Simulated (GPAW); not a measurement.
# Dielectric function of diamond with a long-range exchange-correlation kernel: rise over the RPA at zero frequency and below the edge

## What is wanted

Optical design in diamond needs the dielectric function in the transparent range, at low frequency and in the ultraviolet. The random-phase approximation (RPA) leaves out the attraction between the excited electron and its hole. A kernel $-\alpha/q^2$ restores part of it at almost no cost, by moving absorption strength to lower energy. This memo works out how much such a kernel, with a chosen $\alpha$, raises the dielectric function over the RPA.

Diamond has no infrared-active lattice mode in first order, so the electronic constant is also the one that applies at low frequency. Its gap is indirect, but the calculation contains only direct transitions, and "edge" below means the direct one.

## The model

In a crystal the density response is a matrix in the reciprocal-lattice vectors $\mathbf G,\mathbf G'$. In Hartree atomic units the Coulomb interaction is $v_{\mathbf G}=4\pi/|\mathbf q+\mathbf G|^2$. Its long-range part is $v_0=4\pi/q^2$, and $\bar v$ denotes the rest, with $\mathbf G\neq0$. The starting point is the Dyson equation

$$\chi=\chi_0+\chi_0(v_0+\bar v+f_{xc})\chi .$$

Let $\bar\chi$ be the response without $v_0$:

$$\bar\chi=\chi_0+\chi_0(\bar v+f_{xc})\bar\chi,\qquad \chi=\bar\chi+\bar\chi v_0\chi .$$

Since $v_0$ acts only on the head, $\mathbf G=\mathbf G'=0$, the sum over reciprocal-lattice vectors in the second equation has one term, and $\chi_{00}=\bar\chi_{00}/(1-v_0\bar\chi_{00})$. The macroscopic dielectric function follows:

$$\frac1{\varepsilon_M}=1+v_0\chi_{00}=\frac1{1-v_0\bar\chi_{00}},\qquad \varepsilon_M=1-v_0\bar\chi_{00}.$$

Setting $f_{xc}=0$ defines $\bar\chi^{RPA}$, which keeps the local fields through $\bar v$. In terms of it,

$$\bar\chi=\bar\chi^{RPA}+\bar\chi^{RPA}f_{xc}\bar\chi .$$

Now comes the one approximation made in solving for the kernel: $f_{xc}=-\alpha/q^2$ acts on the head alone. The matrix sum again has a single term, so that

$$\frac1{\bar\chi_{00}}=\frac1{\bar\chi^{RPA}_{00}}+\frac{\alpha}{q^2}.$$

With $x=\varepsilon_{RPA}-1$, the RPA head is $\bar\chi^{RPA}_{00}=-q^2x/4\pi$. The factors $q^2$ cancel, which is why a kernel diverging as $1/q^2$ survives in the optical limit, and

$$\varepsilon=1+\frac{x}{1-\alpha x/4\pi}.$$

For $\alpha\to0$ this returns the RPA. The formula holds at each frequency for the complex $\varepsilon_{RPA}$. Below the edge the real part $\varepsilon_1$ suffices, because the small imaginary part left by the broadening changes the real result only in second order.

## Inputs

The starting structure came from the Crystallography Open Database. The scissors shift, which widens the LDA gap, is a chosen value and is the same in the RPA and kernel calculations. Both calculations include only a few empty bands, and the 80 eV cutoff admits only the shortest reciprocal-lattice vectors to the local fields.

| quantity | symbol | value | unit | origin |
| --- | --- | --- | --- | --- |
| origin of the cell | $\text{cell}$ | measured (diffraction) | – | structure |
| k-point mesh of the calculation | $\mathbf{k}$ | 18×18×18 | – | setting of the run |
| cutoff for local fields | $E_{LF}$ | 80 | eV | setting of the run |
| Lorentzian broadening of the spectrum | $\eta$ | 0.1 | eV | setting of the run |
| least direct gap on the mesh, scissors shift included | $E_g^{dir}$ | 6.545 | eV | computed [1] |
| scissors shift in both calculations | $\Delta$ | 1 | eV | chosen condition |
| static RPA dielectric constant with local fields | $\varepsilon_{RPA}(0)$ | 5.414 | – | computed [2] |
| photon energy below the edge | $E_b$ | 4.561 | eV | chosen condition |
| RPA ε₁ there | $\varepsilon_{RPA}(E_b)$ | 6.271 | – | computed [2] |
| static constant without local fields (independent particles) | $\varepsilon_{IP}(0)$ | 5.538 | – | computed [2] |
| strength of the kernel | $\alpha$ | 0.35 | – | chosen condition |

[1] Computed: GPAW 26.7.0, DFT, LDA, plane-wave PAW (GPAW data sets), scalar-relativistic, bands on a dense mesh at fixed density.

[2] Computed: GPAW 26.7.0, DFT, LDA, plane-wave PAW (GPAW data sets), scalar-relativistic, linear-response TDDFT, optical limit.

## Working

**Zero frequency.** The static RPA susceptibility is

$$x=5.414-1=4.414 .$$

The kernel term is $\alpha x/4\pi=0.350\times4.414/4\pi=0.1229$. Evaluated without rounding in between,

$$\varepsilon(0)=1+\frac{4.414}{1-0.350\times4.414/4\pi}=6.033 .$$

The rise over the RPA is

$$\delta\varepsilon=6.033-5.414=0.619,$$

or about 11%.

**Below the edge.** The photon energy of 4.561 eV lies 1.984 eV below the least direct gap on the mesh. There

$$\varepsilon(E_b)=1+\frac{6.271-1}{1-0.350\times(6.271-1)/4\pi}=1+\frac{5.271}{0.8532}=7.178 .$$

The rise is $7.178-6.271=0.907$, about 14%. It is larger than at zero frequency because the RPA susceptibility $x$ is itself larger there, and $x$ enters both the numerator and the kernel term. With absorption neglected, the refractive index is

$$n(E_b)=\sqrt{7.178}=2.679 .$$

**Bound exciton.** The denominator vanishes, and a pole appears below the edge, only if the RPA function reaches

$$\varepsilon_c=1+\frac{4\pi}{\alpha}=1+\frac{4\pi}{0.350}=36.9 .$$

At $E_b$ it is 6.271. It grows towards the edge but stays finite there in a three-dimensional crystal, so a weak enough kernel binds nothing. With the threshold almost six times the value at $E_b$, no bound state is expected at this $\alpha$. Diamond does have weakly bound excitons at its indirect edge; they are outside this model, and one static $\alpha$ could not give their series in any case.

## Doubt of the answer, and how to reduce it

The rise is nearly proportional to $\alpha$: a 10% change in $\alpha$ moves the static rise by about 11%. It goes roughly as the square of $x$, so an error of 5% in the RPA susceptibility would move it by about 11%.

The actual error of the susceptibility is not known here. One part comes from LDA and the chosen scissors shift: the shifted direct gap, 6.545 eV, is still below the measured one, which by itself makes $x$ too large, most of all near the edge. Another part comes from the few empty bands and the low local-field cutoff. Calculations with more bands, a higher cutoff or a denser k-point mesh were left out, so the RPA values 5.414 and 6.271 cannot be taken as converged.

The measured static constant of diamond lies between the RPA value and the kernel value. The kernel value is therefore too high, and 6.033 should not be used as a design value. This does not show that $\alpha=0.35$ is too strong for diamond, since the excess may equally come from the RPA input. For design, the measured refractive index is the better source. For a prediction, the number of bands, the local-field cutoff and the mesh should first be raised until the RPA constant settles. The scissors shift should then be replaced by a quasiparticle calculation, and the electron-hole attraction treated with the Bethe–Salpeter equation, which needs no chosen $\alpha$.

## Comparison with the full matrix solution

The reference is a linear-response calculation at the same LDA level, with the same $\alpha$ and scissors shift, but with the kernel on all reciprocal-lattice vectors within the 80 eV cutoff. The bands and the mesh are the same too.

| quantity | this estimate | held against | unit | estimate less reference |
| --- | --- | --- | --- | --- |
| static constant, against the full matrix solution with the kernel on all reciprocal-lattice vectors | 6.033 | 6.036 (a) | – | −0.0030 (−0.0 %) |
| rise over the RPA | 0.619 | 0.622 (a) | – | −0.0030 (−0.5 %) |
| ε₁ below the edge | 7.178 | 7.183 (a) | – | −0.0050 (−0.1 %) |

(a) Full calculation, as in [2].

The two sides share their RPA input, so the agreement tests only the restriction of the kernel to the head, and only for this small set of bands and vectors. It says nothing about whether the RPA input is converged or whether $\alpha$ suits diamond.

The closed form is low by 0.003 in the static constant, slightly more than rounding explains, and the sign is the expected one. On the finite vectors the kernel is $-\alpha/|\mathbf q+\mathbf G|^2=-(\alpha/4\pi)v_{\mathbf G}$, so it weakens $\bar v$ by about 3%. At the settings used here, removing $\bar v$ altogether raises the RPA constant from 5.414 to 5.538, by 0.124. The local fields may have a different size in a converged calculation, and the bound below would change with them.

A bound on the effect of the 3% follows from scaling $\bar v$ by a factor $\lambda$ in the RPA response, $\bar\chi=(\chi_0^{-1}-\lambda\bar v)^{-1}$. The second derivative of its head is $2(\bar\chi\bar v\bar\chi\bar v\bar\chi)_{00}$, which is negative because the static response is negative definite. Hence $\varepsilon_{RPA}$ is a convex function of $\lambda$, and taking away 3% of $\bar v$ raises it by at most 3% of 0.124, about 0.004. The head formula amplifies this by $1/(1-\alpha x/4\pi)^2\approx1.3$, giving at most about 0.005. The miss of 0.003 lies within this bound, as it must if the weakened local fields are its source.

At $E_b$ the miss is 0.005, with the same sign. The amplification there is about 1.4, and the rest of the growth from 0.003 is hardly more than the rounding of the values compared.

Wall times in the study that this comes from, which may hold more runs than are used here (GPAW, LDA, C, 2 atoms, cutoff 500 eV), all on 1 thread of Arm Neoverse V2, shared host:

| run | k-mesh | local-field cutoff | runs | wall time |
| --- | --- | --- | --- | --- |
| SCF | 11×11×11 | – | 1 | 4.3 s |
| states at fixed density | 18×18×18 | – | 1 | 15 s |
| dielectric function | 18×18×18 | 80 eV | 2 | 2.9 s each |

Each time is that of one step. Some steps read the files of earlier runs, which need not all be listed here.
